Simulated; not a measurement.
# The vacancy V_Cs in CsHgF3 (Pm-3m) at charge 0, part 3 of 4

How does the lattice of CsHgF3 (Pm-3m) respond to V_Cs at charge 0, and which states lie at the filling edge? The model is a cell of 40 host atoms with 1 Cs taken out.

Plane-wave PAW DFT, PBEsol and LDA; relaxation and single points of a defect supercell.

So far. Step 2 (Relaxation, PBEsol): After 60 cycles the residual stands at 0.39, against 0.30 at cycle 31 and a least value of 0.21. The cap of 60 cycles in the input ended the loop.

## 4. Single point on the relaxed structure

Level of this step: plane-wave PAW DFT, PBEsol; single point of a neutral defect supercell on the structure relaxed with PBEsol.

Defect states can disperse in a cell of this size, so the energy is taken again at a 2×2×2 shifted mesh, on the relaxed structure. This run also reports how far each state near the gap is spread, and the spin density at the nuclei.

The sampling is now a 2×2×2 shifted mesh.

File q0_M1.point/input.yaml:

```yaml
crystal:
  checkpoint: "../q0_M1.relax_smeared.run"
  host: checkpoint
basis:
  ecutwfc: 420
  xc_grid: 2
hamiltonian:
  xc: pbesol
kpoints:
  mp_grid: { grid: [2, 2, 2], shift: [0.5, 0.5, 0.5] }
magnetization:
  spin_polarized: true
  initial_magnetization: 1
  spin_locking: { lock_magnetization: hard }
scf:
  occupations: { method: fermi_dirac, width: 0.01 }
  max_iter: 60
output:
  forces: true
  eigenvalues: true
  charged_corrections:
    epsilon: 3.33
    static_epsilon: 15.26
    defect_position: [0.5, 0.5, 0.5]
  eigenstates: { localisation: true }
  populations: true
  efg: {}
checkpoint:
  read: "../q0_M1.relax_smeared.run"
  write: "../q0_M1.point.run"
  compress: false
  write_wavefunctions: false
  write_every: 100000
```

Run with:

```
$ dft run input.yaml --threads 4 --pin off --max-ram 6594MiB --backend cpu --events-out ev --progress --plain --runs-dir out
```

Numbers of over 12 decimals in the logs are rounded to 6 here.

The program printed:

```text
[...]
crystal.checkpoint: the structure is that of <dir>, a `relax` run, at its step 12: its result, under pbesol at a charge of 0 e; 39 atoms read, 0 with a starting moment; crystal.structure_sha256 for this input is
Cs, Hg: output.efg is read without spin–orbit coupling, which moves field gradients at and beside such atoms by some per cent and up to a factor of two; PAW files take it under magnetization.noncollinear and magnetization.spin_orbit
[...]
Crystal: 39 atoms, lattice volume = 764.283 Å³
Basis set: ecut = 420 eV, 14939 PW (Γ), exchange–correlation on 128×128×128 points (8 copies of the dense FFT grid, shifted against one another)
Bands: 236, of which v1, the nominal top of the filled ones, is band 196 counted from 1 (195 counted from 0)
Symmetry: 1 space group operations
[...]
k-points: 4 of 8 (time reversal used)
[...]
Stability of the state it starts from, as read at its close in the collinear treatment: not read negative (Ritz values of 1 − χ₀K, real part plus size of imaginary part, from 0.96 to 1.1, by its mixing steps under no symmetry); [...]
Starting moments: Σ|m| = 1 μB on 39 of 39 sites; this step starts from the density that it was given
[...]
iter 1 solved again at ethr=2.08e-5 eV; its pass at ethr=3.10e-3 eV (dr2=8.12e-2 eV) is discarded
SCF iter   1: F=—  HF=-167662.723870 eV  |F-HF|=—  |Δ(HF+E_count)|=         —  Δρ=2.57e-3 (↑1.85e-3 ↓2.57e-3)  dr2=7.52e-2  dr2_m=7.45e-3  M=1.000 μB ∫|m|=1.118 μB  β_m=0.30  ethr=2.08e-5  ⟨swp⟩=5.0  Hψ=12447  notcnv=0
[...]
spin=Collinear: Kerker preconditioning applied to the charge; magnetization (m = ρ↑ − ρ↓) channel mixes plain (no charge-response kernel on spin).
SCF iter   2: F=—  HF=-167662.711096 eV  |F-HF|=—  |Δ(HF+E_count)|=   1.28e-2  Δρ=1.40e-3 (↑1.18e-3 ↓1.40e-3)  dr2=2.80e-2  dr2_m=2.71e-3  M=1.000 μB ∫|m|=1.114 μB  β_m=0.46  ethr=1.92e-5  ⟨swp⟩=4.0  Hψ=2224  notcnv=0
[...]
SCF iter  26: F=-167662.705964 eV  HF=-167662.705964 eV  |F-HF|=2.47e-9  |Δ(HF+E_count)|=  5.24e-10  Δρ=4.07e-7 (↑1.10e-7 ↓4.07e-7)  dr2=3.35e-9  dr2_m=2.26e-10  M=1.000 μB ∫|m|=1.104 μB  ethr=1.92e-12  ⟨swp⟩=2.0  Hψ=3414  notcnv=0
SCF 1 converged in 26 iterations: F = -167662.705964 eV  dr2 = 3.35e-9
[...]
SCF converged after 26 iterations
[...]
Magnetization: 1.0000 μB (196.0000 up, 195.0000 down)
Absolute magnetization: 1.1035 μB (∫|ρ↑−ρ↓|, with the PAW one-centre terms)
[...]
Per-site moments (μB) at R_I (Å): [(-0.000331622, 1.308491), (0.031722, 0.854189), (0.012659, 0.858601), [... 36 left out ...]
Free energy (F): -167662.705964 eV
[...]
Internal energy: -167662.690129 eV  (E = F + TS)
E sigma→0 (E₀):  -167662.698047 eV
Entropy (-TS):   -0.015835 eV (-0.406 meV/atom)
Fermi energy:    4.607901 (↑ 5.573585, ↓ 4.607899) eV
[...]
--- Forces (eV/Å), atoms counted from 1 ---
  atom   1  Cs    -0.00055188    -0.00056971     0.01339643
  atom   2  Hg     0.05042861     0.05208094     0.04024335
  [... 12 atoms left out ...]
  atom  15  F     -0.04142906     0.09081303    -0.03509623
  [... 4 atoms left out ...]
  atom  20  F     -0.04050645     0.00192385     0.03353358
  [... 2 atoms left out ...]
  atom  23  F     -0.09138651    -0.04079935    -0.03398069
  [... 4 atoms left out ...]
  atom  28  F     -0.00204798    -0.04063098     0.03426596
  atom  29  F      0.02341739    -0.02530215     0.04805087
  [... 3 atoms left out ...]
  atom  33  F      0.09987950     0.04185268    -0.03584091
  [... 1 atom left out ...]
  atom  35  F      0.04109050    -0.09616291    -0.03425167
  [... 1 atom left out ...]
  atom  37  F      0.00008813     0.04079611     0.03394567
  atom  38  F      0.02500741     0.02273840     0.05142225
  atom  39  F      0.04066994    -0.00060996     0.03446711
  max |Σ_I F_I| component: 2.26e-5 eV/Å
--- PAW observables at the nuclei: V_zz in 10²¹ V/m², potentials from the cell's mean, atoms counted from 1 ---
  [... 28 lines on atoms farther from the defect left out ...]
  atom  15  F  V_zz =   +16.833296   η = 0.0483   by run symmetry: allowed
            electrostatic potential = -738.234776 V   contact ρ = 3110.986664 e/Å³   contact ρ_s (e/Å³): all electrons +0.012808, valence +0.036984
  [... 8 lines on atoms farther from the defect left out ...]
  atom  20  F  V_zz =   +14.429858   η = 0.0600   by run symmetry: allowed
[...]
atom  23  F  V_zz =   +16.838462   η = 0.0482   by run symmetry: allowed
[...]
atom  28  F  V_zz =   +14.436284   η = 0.0600   by run symmetry: allowed
[...]
atom  29  F  V_zz =   +15.104321   η = 0.0554   by run symmetry: allowed
[...]
atom  33  F  V_zz =   +16.875844   η = 0.0483   by run symmetry: allowed
[...]
atom  35  F  V_zz =   +16.831005   η = 0.0482   by run symmetry: allowed
[...]
atom  37  F  V_zz =   +14.447138   η = 0.0601   by run symmetry: allowed
[...]
atom  38  F  V_zz =   +15.107589   η = 0.0551   by run symmetry: allowed
[...]
atom  39  F  V_zz =   +14.434115   η = 0.0601   by run symmetry: allowed
[...]
--- Band table (eV; the first three rows and the last of 8) ---
[...]
[... further k-points left out ...]
--- Löwdin populations: 39 sites ---
  site symbol       q [e]    m [muB]
     0     Cs      8.1825    -0.0007
     1     Hg     18.5431     0.0292
  [... 12 atoms left out ...]
    14      F      7.6387     0.0132
  [... 4 atoms left out ...]
    19      F      7.6660     0.0278
  [... 2 atoms left out ...]
    22      F      7.6386     0.0134
  [... 4 atoms left out ...]
    27      F      7.6659     0.0280
    28      F      7.6575     0.0437
  [... 3 atoms left out ...]
    32      F      7.6382     0.0126
  [... 1 atom left out ...]
    34      F      7.6387     0.0128
  [... 1 atom left out ...]
    36      F      7.6658     0.0282
    37      F      7.6574     0.0439
    38      F      7.6659     0.0279
  spilling = 0.004502 (of n_electrons = 391.000000)
```

Wall time 2.7 min (4 threads of Arm Neoverse V2, shared host); peak memory 3.7 GiB.

Under PBEsol at a 2×2×2 shifted mesh the largest force component on this structure is 0.11 eV/Å, so it isn't at rest in these settings.

States next to the filling edge at the first k-point, on the run's own zero (eigenstates.tsv). The participation number counts the atoms that a state is spread over, of 39; bands count from 0.

| spin | band | energy (eV) | occupation | participation | largest share on | share |
| --- | --- | --- | --- | --- | --- | --- |
| down | 190 | 3.441 | 1.00 | 24.4 | Hg17 | 0.07 |
| down | 191 | 4.366 | 1.00 | 18.5 | Hg32 | 0.10 |
| down | 192 | 4.567 | 0.98 | 12.1 | Hg7 | 0.12 |
| down | 193 | 4.576 | 0.96 | 21.3 | Hg27 | 0.08 |
| down | 194 | 4.603 | 0.63 | 17.7 | Hg17 | 0.11 |
| down | 195 | 4.611 | 0.42 | 18.3 | Hg7 | 0.09 |
| down | 196 | 6.655 | 0.00 | 25.4 | Hg2 | 0.07 |
| down | 197 | 7.974 | 0.00 | 19.9 | Hg32 | 0.11 |
| down | 198 | 7.993 | 0.00 | 17.2 | Hg12 | 0.13 |
| down | 199 | 8.034 | 0.00 | 15.9 | Hg2 | 0.16 |
| down | 200 | 8.828 | 0.00 | 20.0 | Hg36 | 0.11 |
| up | 190 | 3.379 | 1.00 | 24.6 | Hg17 | 0.07 |
| up | 191 | 4.308 | 1.00 | 17.9 | Hg32 | 0.10 |
| up | 192 | 4.466 | 1.00 | 21.8 | Hg27 | 0.08 |
| up | 193 | 4.485 | 1.00 | 12.1 | Hg7 | 0.13 |
| up | 194 | 4.502 | 1.00 | 17.0 | Hg17 | 0.10 |
| up | 195 | 4.511 | 1.00 | 18.4 | Hg7 | 0.09 |
| up | 196 | 6.633 | 0.00 | 25.4 | Hg2 | 0.07 |
| up | 197 | 7.927 | 0.00 | 21.7 | Hg7 | 0.10 |
| up | 198 | 7.964 | 0.00 | 17.0 | Hg12 | 0.12 |
| up | 199 | 8.001 | 0.00 | 16.1 | Hg2 | 0.15 |
| up | 200 | 8.780 | 0.00 | 20.5 | Hg36 | 0.11 |

Valence electrons by atom (Löwdin), nearest atoms first, with the excess over far atoms of the same element, which can also hold differences between inequivalent host sites (the log counts sites from 0):

| atom | distance from the centre (Å) | electrons | excess |
| --- | --- | --- | --- |
| F33 | 3.35 | 7.638 | -0.018 |
| F35 | 3.36 | 7.639 | -0.017 |
| F39 | 3.36 | 7.666 | 0.010 |
| F37 | 3.36 | 7.666 | 0.010 |
| F23 | 3.37 | 7.639 | -0.017 |
| F15 | 3.37 | 7.639 | -0.017 |
| F28 | 3.37 | 7.666 | 0.010 |
| F20 | 3.37 | 7.666 | 0.010 |

The largest moments in the atoms' spheres: Hg17 0.06, Hg36 0.06, Hg27 0.06, Hg7 0.06, F14 0.04, F34 0.04 μB.

Isotropic hyperfine couplings from the contact spin densities (Fermi contact term with core polarisation, no dipolar part), the largest:

| atom | isotope | distance from the centre (Å) | contact spin density (e/Å³) | A (MHz) |
| --- | --- | --- | --- | --- |
| Hg17 | 199Hg | 3.93 | -2.91 | -349.7 |
| Hg36 | 199Hg | 3.92 | -2.89 | -346.3 |
| Hg27 | 199Hg | 3.93 | -2.88 | -345.4 |
| Hg7 | 199Hg | 3.94 | -2.88 | -345.4 |
| Hg22 | 199Hg | 3.93 | -1.52 | -182.9 |
| Hg2 | 199Hg | 3.94 | -1.51 | -181.1 |
| Hg32 | 199Hg | 3.92 | -1.48 | -177.5 |
| Hg12 | 199Hg | 3.93 | -1.46 | -175.6 |
| F19 | 19F | 3.39 | 0.0397 | 24.7 |
| F14 | 19F | 5.55 | 0.0389 | 24.3 |

## 5. Levels and charges at this geometry, LDA

LDA on the same structure is run to see how far the result rests on the functional, though not on the errors that semilocal functionals share; the sampling changes too, to the zone centre alone, so differences hold both changes. This run also reports how far each state near the gap is spread, and the spin density at the nuclei.

The sampling is now the zone centre alone.

q0_M1.lda/input.yaml, as its differences from q0_M1.point/input.yaml of step 4:

```diff
@@ -7,5 +7,5 @@
 hamiltonian:
-  xc: pbesol
+  xc: lda
 kpoints:
-  mp_grid: { grid: [2, 2, 2], shift: [0.5, 0.5, 0.5] }
+  mp_grid: { grid: [1, 1, 1] }
 magnetization:
@@ -27,5 +27,8 @@
   efg: {}
+  band_densities: [{ bands: [v1, v1] }, { bands: [c1, c1] }]
+  write_density: true
+  write_potential: true
+  volumetric_format: npy
 checkpoint:
-  read: "../q0_M1.relax_smeared.run"
-  write: "../q0_M1.point.run"
+  write: "../q0_M1.lda.run"
   compress: false
```

The program printed:

```text
[...]
Crystal: 39 atoms, lattice volume = 764.283 Å³
Basis set: ecut = 420 eV, 14939 PW (Γ), exchange–correlation on 128×128×128 points (8 copies of the dense FFT grid, shifted against one another)
Bands: 236, of which v1, the nominal top of the filled ones, is band 196 counted from 1 (195 counted from 0)
Symmetry: 1 space group operations
[...]
k-points: 1
[...]
Starting moments: Σ|m| = 1 μB on 39 of 39 sites
[...]
SCF iter   1: F=—  HF=-165839.301312 eV  |F-HF|=—  |Δ(HF+E_count)|=         —  Δρ=1.00e-1 (↑9.77e-2 ↓1.00e-1)  dr2=2.58e2  dr2_m=5.52e-2  M=1.000 μB ∫|m|=1.070 μB  β_m=0.30  ethr=3.10e-3  ⟨swp⟩=5.0  Hψ=1620  notcnv=0  defer=52
[...]
--- Band table (eV) ---
[...]
--- Löwdin populations: 39 sites ---
  site symbol       q [e]    m [muB]
     0     Cs      8.1870    -0.0008
     1     Hg     18.5726     0.0206
  [... 12 atoms left out ...]
    14      F      7.6221     0.0088
  [... 4 atoms left out ...]
    19      F      7.6502     0.0438
  [... 2 atoms left out ...]
    22      F      7.6221     0.0089
  [... 4 atoms left out ...]
    27      F      7.6501     0.0440
    28      F      7.6543     0.0316
  [... 3 atoms left out ...]
    32      F      7.6213     0.0085
  [... 1 atom left out ...]
    34      F      7.6219     0.0086
  [... 1 atom left out ...]
    36      F      7.6501     0.0441
    37      F      7.6544     0.0315
    38      F      7.6501     0.0441
  spilling = 0.004482 (of n_electrons = 391.000000)
--- Band densities, each state counted as filled ---
  window                                       electrons  max residual (eV)  cut levels
  bands: [v1, v1]                    1.000000 + 1.000000             6.0e-9           1
  bands: [c1, c1]                    1.000000 + 1.000000             4.1e-5           0
[key lines of the parts left out:]
SCF converged after 39 iterations
Magnetization: 1.0000 μB (196.0000 up, 195.0000 down)
Free energy (F): -165772.080391 eV
Fermi energy:    4.620883 (↑ 5.078010, ↓ 4.620883) eV
```

Wall time 36 s (4 threads); peak memory 1.2 GiB.

Under LDA at the zone centre alone the largest force component on this structure is 0.15 eV/Å, so it isn't at rest in these settings.

The largest moments in the atoms' spheres: Hg27 0.07, Hg36 0.07, Hg7 0.07, Hg17 0.07, F30 0.04, F18 0.04 μB.

Contact couplings A = (2/3) μ0 ge μB gN μN ρs / (2S h), for each element's most abundant magnetic isotope:

| atom | isotope | distance from the centre (Å) | contact spin density (e/Å³) | A (MHz) |
| --- | --- | --- | --- | --- |
| Hg27 | 199Hg | 3.93 | -3.09 | -370.4 |
| Hg36 | 199Hg | 3.92 | -3.08 | -369.7 |
| Hg7 | 199Hg | 3.94 | -3.08 | -369.4 |
| Hg17 | 199Hg | 3.93 | -3.07 | -368.7 |
| Hg22 | 199Hg | 3.93 | -1.27 | -152.4 |

Spin density in the ac plane at fractional y = 0.500, through the centre, with atoms of Cs and F within 0.45 Å of it.

Values in units of 1e-2 e/Å³, 13 rows by 16 columns, each cell a mean:
```
0.0 0.0 0.0 0.0 0.0 0.0 0.0 0.0 0.0 0.0 0.0 0.0 0.0 0.0 0.0 0.0
0.0 0.0 0.0 0.0 0.0 0.0 0.0 0.0 0.0 0.0 0.0 0.0 0.0 0.0 0.0 0.0
0.0 0.0 0.0 1.0 0.9 0.0 0.0 0.0 0.0 0.0 0.0 0.3 1.6 0.0 0.0 0.0
0.0 0.0 0.0 0.8 0.8 0.0 0.0 0.0 0.0 0.0 0.0 0.2 1.4 0.0 0.0 0.0
0.0 0.0 0.0 0.0 0.0 0.0 0.0 0.0 0.0 0.0 0.0 0.0 0.0 0.0 0.0 0.0
0.0 0.0 0.0 0.0 0.0 0.0 0.0 0.0 0.0 0.0 0.0 0.0 0.0 0.0 0.0 0.0
0.0 0.0 0.0 0.0 0.0 0.0 0.0 0.0 0.0 0.0 0.0 0.0 0.0 0.0 0.0 0.0
0.0 0.0 0.0 0.0 0.0 0.0 0.0 0.0 0.0 0.0 0.0 0.0 0.0 0.0 0.0 0.0
0.0 0.0 0.0 0.0 0.0 0.0 0.0 0.0 0.0 0.0 0.0 0.0 0.0 0.0 0.0 0.0
0.0 0.0 0.0 0.7 0.6 0.0 0.0 0.0 0.0 0.0 0.0 0.2 1.0 0.0 0.0 0.0
0.0 0.0 0.0 0.2 0.2 0.0 0.0 0.0 0.0 0.0 0.0 0.1 0.3 0.0 0.0 0.0
0.0 0.0 0.0 0.0 0.0 0.0 0.0 0.0 0.0 0.0 0.0 0.0 0.0 0.0 0.0 0.0
0.0 0.0 0.0 0.0 0.0 0.0 0.0 0.0 0.0 0.0 0.0 0.0 0.0 0.0 0.0 0.0
```
Columns run along a (9.1 Å), rows up along c (9.1 Å). Atoms in or near the plane, at fractional coordinates: Cs at (0.00, 0.99), F at (0.24, 0.24), Cs at (0.00, 0.51), F at (0.24, 0.76), Cs at (0.50, 0.99), F at (0.76, 0.24), F at (0.76, 0.76).

[end of part 3 of 4]

[Logs are printed without paths, hosts, clocks, repeated set-up lines and the standing remarks that a program may print on its own settings, such as how far it seeks lower states.]

[Hosts, paths, dates, database ids (printed as entryN), source tags and the programs' standing remarks are cut or masked in the printed files.]

[A defect's name tells the site on which it was built; relaxed atoms can leave that site.]

[For some hosts the program warned that the k-mesh of the response run may be too coarse for force constants and the static dielectric constant; such warnings are not shown here.]
